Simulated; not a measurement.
**Charge state −1 of H_i (antibonding, by N) in Ca3Al2N4 (C2/c)**

How does the lattice of Ca3Al2N4 (C2/c) respond to H_i (antibonding, by N) at charge −1, and which states lie at the filling edge? The model is a cell of 72 host atoms with 1 H put in.

Program: an electronic-structure code. Level of theory: plane-wave PAW DFT, PBEsol; relaxation and single points of a defect supercell at fixed charge in a uniform background. Results are calculated unless marked as measured.

Most raw output is cut from this account.

## (1) The starting structure

The cell holds 73 atoms: 24 Ca, 16 Al, 32 N and 1 H. Its edges and angles: a = 9.866 Å, b = 11.675 Å, c = 13.328 Å, α = 45.9°, β = 60.2°, γ = 75.9°. It derives from Ca3Al2N4 (space group C2/c). Nearest the centre at fractional (0.416, 0.600, 0.370): H73 at 0.00 Å, N41 at 1.01 Å, Ca21 at 1.66 Å, Ca13 at 2.13 Å, Al25 at 2.33 Å, Ca3 at 2.66 Å, N69 at 2.67 Å, Al31 at 2.94 Å. The cell carries charge −1.

As a file:

Known beforehand: the electronic dielectric constant, principal values (5.47, 5.64, 5.68), and the static one, principal values (16.13, 16.35, 22.68), computed on the host (DFPT, PBEsol).

The cell's shortest repeat is 9.9 Å.

## (2) Relaxation, PBEsol

Each atom starts 0.05 Å or so off its site in a random direction. Forces are taken at one point at (¼, ¼, ¼). The cell holds 1 electron more than the neutral one, with a uniform background that keeps it neutral on the whole.

qm1.relax/input.yaml

```yaml
crystal:
  lattice:
    - [-0.19577325, 8.20690592, 5.47275331]
    - [10.30594619, 0.0, 5.48629118]
    - [10.50171944, 8.20690592, 0.01353787]
  atoms:
    - { symbol: Ca, position: [0.21604011, 0.2379503, 0.1465317] }
    - { symbol: Ca, position: [0.21604011, 0.2379503, 0.6465317] }
    - { symbol: Ca, position: [0.71604011, 0.7379503, 0.1465317] }
    - { symbol: Ca, position: [0.71604011, 0.7379503, 0.6465317] }
    - { symbol: Ca, position: [0.28395989, 0.2620497, 0.3534683] }
    - { symbol: Ca, position: [0.28395989, 0.2620497, 0.8534683] }
    - { symbol: Ca, position: [0.78395989, 0.7620497, 0.3534683] }
    - { symbol: Ca, position: [0.78395989, 0.7620497, 0.8534683] }
[... 28 atom lines left out ...]
    - { symbol: Al, position: [0.08735002, 0.50204369, 0.29367252] }
    - { symbol: Al, position: [0.08735002, 0.50204369, 0.79367252] }
    - { symbol: Al, position: [0.58735002, 0.00204369, 0.29367252] }
    - { symbol: Al, position: [0.58735002, 0.00204369, 0.79367252] }
    - { symbol: "N", position: [0.46087693, 0.51962889, 0.35921945] }
    - { symbol: "N", position: [0.46087693, 0.51962889, 0.85921945] }
    - { symbol: "N", position: [0.96087693, 0.01962889, 0.35921945] }
    - { symbol: "N", position: [0.96087693, 0.01962889, 0.85921945] }
    - { symbol: "N", position: [0.25421628, 0.66727585, 0.17068213] }
    - { symbol: "N", position: [0.25421628, 0.66727585, 0.67068213] }
    - { symbol: "N", position: [0.75421628, 0.16727585, 0.17068213] }
    - { symbol: "N", position: [0.75421628, 0.16727585, 0.67068213] }
    - { symbol: "N", position: [0.10921945, 0.41027473, 0.21087693] }
    - { symbol: "N", position: [0.10921945, 0.41027473, 0.71087693] }
    - { symbol: "N", position: [0.60921945, 0.91027473, 0.21087693] }
    - { symbol: "N", position: [0.60921945, 0.91027473, 0.71087693] }
    - { symbol: "N", position: [0.07931787, 0.34217425, 0.49578372] }
    - { symbol: "N", position: [0.07931787, 0.34217425, 0.99578372] }
    - { symbol: "N", position: [0.57931787, 0.84217425, 0.49578372] }
    - { symbol: "N", position: [0.57931787, 0.84217425, 0.99578372] }
    - { symbol: "N", position: [0.39078055, 0.08972527, 0.28912307] }
    - { symbol: "N", position: [0.39078055, 0.08972527, 0.78912307] }
    - { symbol: "N", position: [0.89078055, 0.58972527, 0.28912307] }
    - { symbol: "N", position: [0.89078055, 0.58972527, 0.78912307] }
    - { symbol: "N", position: [0.42068213, 0.15782575, 0.00421628] }
    - { symbol: "N", position: [0.42068213, 0.15782575, 0.50421628] }
    - { symbol: "N", position: [0.92068213, 0.65782575, 0.00421628] }
    - { symbol: "N", position: [0.92068213, 0.65782575, 0.50421628] }
    - { symbol: "N", position: [0.03912307, 0.98037111, 0.14078055] }
    - { symbol: "N", position: [0.03912307, 0.98037111, 0.64078055] }
    - { symbol: "N", position: [0.53912307, 0.48037111, 0.14078055] }
    - { symbol: "N", position: [0.53912307, 0.48037111, 0.64078055] }
    - { symbol: "N", position: [0.24578372, 0.83272415, 0.32931787] }
    - { symbol: "N", position: [0.24578372, 0.83272415, 0.82931787] }
    - { symbol: "N", position: [0.74578372, 0.33272415, 0.32931787] }
    - { symbol: "N", position: [0.74578372, 0.33272415, 0.82931787] }
  supercell: [1, 1, 1]
  defects:
    - { interstitial: { symbol: H, position: [0.416075, 0.600323, 0.369555] } }
total_charge: -1
basis:
  ecutwfc: 420
  xc_grid: 2
hamiltonian:
  xc: pbesol
  pseudopotentials: { kind: paw, paw: { folder: soft_1 }, xc_functional: pbe }
kpoints:
  mp_grid: { grid: [1, 1, 1], shift: [0.25, 0.25, 0.25] }
scf:
  occupations: { method: fixed }
  max_iter: 100
output:
  forces: true
  charged_corrections:
    epsilon: [[5.63, 0.0, 0.04], [0.0, 5.68, 0.0], [0.04, 0.0, 5.48]]
    static_epsilon: [[16.38, 0.0, -0.46], [0.0, 16.13, 0.0], [-0.46, 0.0, 22.65]]
relax:
  f_tol: 0.02
  max_steps: 80
  random_displacement: { amplitude: 0.05, seed: 8477 }
checkpoint:
  write: "../qm1.relax.run"
  compress: false
  write_wavefunctions: true
  write_every: 100000
```

The run is started by

```console
dft run input.yaml --threads 4 --pin off --max-ram 7536MiB --backend cpu --events-out ev --progress --plain --runs-dir out
```

Run time: 3.2 min. Hardware: 4 threads of Arm Neoverse V2, shared host; peak memory 1.9 GiB.

The steps of the relaxation:

| step | energy less that of the first step (eV) | largest force component (eV/Å) |
| --- | --- | --- |
| 1 | 0.0000 | 3.5841 |
| 2 | -1.4841 | 1.5484 |
| 3 | -2.0592 | 2.1992 |
| 4 | -2.2450 | 0.6149 |
| 5 | -2.4426 | 0.5517 |
| 6 | -2.5238 | 1.0109 |
| 7 | -2.6452 | 0.6833 |
| 8 | -2.7734 | 0.2203 |
| 9 | -2.6602 | 0.3811 |
| 10 | -2.8055 | 0.0990 |
| 11 | -2.8156 | 0.1163 |
| 12 | -2.8241 | 0.1847 |
| 13 | -2.8589 | 0.7040 |
| 14 | -3.1174 | 1.7095 |
| 15 | -3.6344 | 1.7864 |
| 16 | -4.0340 | 1.3827 |
| 17 | -4.3399 | 0.6356 |
| 18 | -4.5291 | 0.4480 |
| 19 | -4.6877 | 0.2306 |
| 20 | -4.7515 | 0.0436 |
| 21 | -4.7528 | 0.0143 |

Relaxation step 9 was tried and not accepted.

The atoms that moved most (Å, from the sites as typed, ahead of the random displacement, the mean shift of all atoms taken out):

| atom | dx | dy | dz | length |
| --- | --- | --- | --- | --- |
| H73 | 0.270 | 1.782 | 1.263 | 2.201 |
| N41 | -0.048 | -0.111 | -0.183 | 0.219 |
| N51 | 0.038 | -0.111 | 0.137 | 0.181 |
| Ca7 | -0.068 | -0.086 | -0.125 | 0.166 |
| Ca20 | 0.063 | -0.093 | 0.093 | 0.146 |
| N68 | 0.053 | 0.042 | -0.111 | 0.130 |
| N59 | -0.061 | 0.041 | 0.075 | 0.105 |
| Ca24 | -0.011 | -0.027 | -0.073 | 0.079 |

The largest force component ends at 0.0143 eV/Å, within the tolerance of 0.02 eV/Å. The energy fell by 4.75 eV, counted from the randomly displaced start.

Neighbours of H73 at the end:

| atom | distance (Å) |
| --- | --- |
| Ca21 | 2.029 |
| Ca3 | 2.033 |
| Ca20 | 2.122 |
| Ca7 | 2.124 |
| N68 | 2.440 |
| N59 | 2.441 |
| N51 | 2.613 |
| N41 | 2.626 |

## (3) Single point

The relaxed structure is kept and the sampling changed to a 2×2×2 shifted mesh. This run also reports how far each state near the gap is spread.

The sampling is now a 2×2×2 shifted mesh.

qm1.point/input.yaml

```yaml
crystal:
  checkpoint: "../qm1.relax.run"
  host: checkpoint
total_charge: -1
basis:
  ecutwfc: 420
  xc_grid: 2
hamiltonian:
  xc: pbesol
  pseudopotentials: { kind: paw, paw: { folder: soft_1 }, xc_functional: pbe }
kpoints:
  mp_grid: { grid: [2, 2, 2], shift: [0.5, 0.5, 0.5] }
scf:
  occupations: { method: fermi_dirac, width: 0.01 }
  max_iter: 100
output:
  forces: true
  eigenvalues: true
  charged_corrections:
    epsilon: [[5.63, 0.0, 0.04], [0.0, 5.68, 0.0], [0.04, 0.0, 5.48]]
    static_epsilon: [[16.38, 0.0, -0.46], [0.0, 16.13, 0.0], [-0.46, 0.0, 22.65]]
    defect_position: [0.416075, 0.600323, 0.369555]
  eigenstates: { localisation: true }
  populations: true
  band_densities: [{ bands: [v1, v1] }, { bands: [c1, c1] }]
  write_density: true
  write_potential: true
  volumetric_format: npy
  elf: true
checkpoint:
  read: "../qm1.relax.run"
  write: "../qm1.point.run"
  compress: false
  write_wavefunctions: false
  write_every: 100000
```

The job ended after 75 s (4 threads; peak memory 4.9 GiB).

Under PBEsol at a 2×2×2 shifted mesh the largest force component on this structure is 0.05 eV/Å.

From eigenstates.tsv, first k-point; energies on the run's zero. The participation number counts the atoms that a state is spread over, of 73; bands count from 0.

| spin | band | energy (eV) | occupation | participation | largest share on | share |
| --- | --- | --- | --- | --- | --- | --- |
| both | 219 | 8.177 | 2.00 | 35.6 | N72 | 0.05 |
| both | 220 | 8.191 | 2.00 | 38.4 | N55 | 0.06 |
| both | 221 | 8.206 | 2.00 | 35.2 | N48 | 0.07 |
| both | 222 | 8.292 | 2.00 | 36.0 | N71 | 0.05 |
| both | 223 | 8.309 | 2.00 | 31.9 | N72 | 0.07 |
| both | 224 | 8.750 | 2.00 | 10.7 | H73 | 0.23 |
| both | 225 | 11.237 | 0.00 | 44.8 | Ca18 | 0.04 |
| both | 226 | 11.560 | 0.00 | 40.0 | Ca22 | 0.05 |
| both | 227 | 11.631 | 0.00 | 43.5 | Ca23 | 0.05 |
| both | 228 | 11.682 | 0.00 | 49.8 | Ca8 | 0.04 |
| both | 229 | 11.701 | 0.00 | 41.0 | Ca11 | 0.05 |

Under PBEsol at the first k-point of a 2×2×2 shifted mesh, the highest filled state is spread over 11 of 73 atoms, and the lowest empty one, 2.49 eV above it, is spread over 45 of 73 atoms.

Löwdin populations of the atoms near the centre, and their excess over far atoms of the same element, which can also hold differences between inequivalent host sites (the log counts sites from 0):

| atom | distance from the centre (Å) | electrons | excess |
| --- | --- | --- | --- |
| N41 | 1.08 | 6.297 | -0.009 |
| Ca21 | 1.62 | 8.301 | 0.000 |
| Ca13 | 2.17 | 8.273 | -0.028 |
| H73 | 2.20 | 1.665 | - |
| Al25 | 2.35 | 2.382 | 0.003 |
| Ca3 | 2.64 | 8.301 | 0.000 |
| N69 | 2.69 | 6.302 | -0.004 |
| Ca20 | 2.93 | 8.308 | 0.007 |

Smooth density of the highest filled band in the ac plane at fractional y = 0.600, through the centre, with atoms of Ca and Al and N and H within 0.45 Å of it.

Values in Å⁻³, 13 rows by 16 columns, each cell a mean:
```
0.00 0.00 0.00 0.00 0.00 0.00 0.00 0.00 0.00 0.00 0.00 0.00 0.00 0.00 0.00 0.00
0.00 0.00 0.00 0.00 0.00 0.00 0.00 0.00 0.00 0.00 0.00 0.00 0.00 0.00 0.00 0.00
0.00 0.00 0.00 0.00 0.00 0.00 0.00 0.00 0.00 0.00 0.00 0.00 0.00 0.00 0.00 0.00
0.00 0.00 0.00 0.00 0.00 0.00 0.00 0.00 0.00 0.00 0.00 0.00 0.00 0.00 0.00 0.00
0.00 0.00 0.00 0.00 0.00 0.00 0.00 0.00 0.00 0.00 0.00 0.00 0.00 0.00 0.00 0.00
0.00 0.00 0.00 0.00 0.00 0.00 0.00 0.00 0.01 0.01 0.00 0.00 0.00 0.00 0.00 0.00
0.00 0.00 0.00 0.00 0.00 0.00 0.01 0.00 0.01 0.01 0.00 0.00 0.00 0.00 0.00 0.00
0.00 0.00 0.00 0.00 0.00 0.00 0.00 0.00 0.05 0.20 0.18 0.02 0.00 0.00 0.00 0.00
0.00 0.00 0.00 0.00 0.00 0.00 0.00 0.02 0.01 0.05 0.13 0.04 0.01 0.06 0.03 0.00
0.03 0.00 0.00 0.00 0.00 0.00 0.00 0.01 0.02 0.01 0.00 0.00 0.00 0.06 0.08 0.10
0.02 0.01 0.00 0.00 0.00 0.00 0.00 0.00 0.00 0.00 0.00 0.00 0.00 0.00 0.00 0.02
0.00 0.00 0.00 0.00 0.00 0.00 0.00 0.00 0.00 0.00 0.00 0.00 0.00 0.00 0.00 0.00
0.00 0.00 0.00 0.00 0.00 0.00 0.00 0.00 0.00 0.00 0.00 0.00 0.00 0.00 0.00 0.00
```
Columns run along a (9.9 Å), rows up along c (13.3 Å). Atoms in or near the plane, at fractional coordinates: Ca at (0.17, 0.42), Ca at (0.17, 0.93), Ca at (0.40, 0.46), Ca at (0.40, 0.96), Al at (0.45, 0.16), Al at (0.45, 0.67), N at (0.90, 0.28), N at (0.89, 0.79), H at (0.62, 0.38).

Smooth density of the lowest empty band in the ac plane at fractional y = 0.600, through the centre, with atoms of Ca and Al and N and H within 0.45 Å of it.

Ten steps, logarithmic in the rise over the least value, from '0' (0.01 × 1e-2 Å⁻³) to '9' (1.59 × 1e-2 Å⁻³), each cell a mean:
```
1257643334898788876544320121
2235666532454789999876421122
3445567641001579999986520023
3444446653201357999986422002
2233444454311333689986346432
6532466423433576545775335676
7775367641111578876533212467
6777534553210267888753221135
5666642133332125677654333103
3455443234433321345553234310
2333322246653222112332003310
2233222235664111111222102332
1133333224576422111234432222
1224555421133224442245543101
3445566531223223565213443112
3444336642234433344311344201
2333322343112332223210156520
0012333222212321122322135532
2332135530002455554322222321
3455422553100156766530133101
3456654223322125677653033301
3456666543333223567764235530
2455666787653232246776316752
2456555688996455422566412542
```
Columns run along a (9.9 Å), rows up along c (13.3 Å). Atoms in or near the plane, at fractional coordinates: Ca at (0.17, 0.42), Ca at (0.17, 0.93), Ca at (0.40, 0.46), Ca at (0.40, 0.96), Al at (0.45, 0.16), Al at (0.45, 0.67), N at (0.90, 0.28), N at (0.89, 0.79), H at (0.62, 0.38).

Electrostatic potential energy in the ac plane at fractional y = 0.600, through the centre, with atoms of Ca and Al and N and H within 0.45 Å of it. With pseudopotentials it is smooth inside the atoms' cores, unlike the true potential.

Ten even steps from '0' (-35 eV) to '9' (12 eV), each cell a mean:
```
9874467886201589999998899999
9861002688766789999999889999
9985100379999999999999999999
9998744579998899999999987899
9899998889998689999999930169
8777888898777889998889972017
9866764588667679998888998668
9987887678779967999988888788
8999999999976766899999998767
8999999988898888999999997778
9999999875468999999999995358
9988999862003799999999998547
9874468885101589999988899999
9861003788765689889998889999
9984000379999999846999999999
9998643579999999998999998999
9999998889998899999999961158
8877888998777899998889983005
9866774588667679998888998656
9987787678779967999999988788
8999999999976766899999998767
8999999988888888999999998777
9999999875468999999999995348
9988899862003799999999998547
```
Columns run along a (9.9 Å; values clipped at the 3rd and 97th percentile), rows up along c (13.3 Å). Atoms in or near the plane, at fractional coordinates: Ca at (0.17, 0.42), Ca at (0.17, 0.93), Ca at (0.40, 0.46), Ca at (0.40, 0.96), Al at (0.45, 0.16), Al at (0.45, 0.67), N at (0.90, 0.28), N at (0.89, 0.79), H at (0.62, 0.38).

(Part 1 of 2 ends here.)

[Logs are printed without paths, hosts, clocks, repeated set-up lines and the standing remarks that a program may print on its own settings, such as how far it seeks lower states.]

[Hosts, paths, dates, database ids (printed as entryN), source tags and the programs' standing remarks are cut or masked in the printed files.]

[A defect's name tells the site on which it was built; relaxed atoms can leave that site.]

[For some hosts the program warned that the k-mesh of the response run may be too coarse for force constants and the static dielectric constant; such warnings are not shown here.]
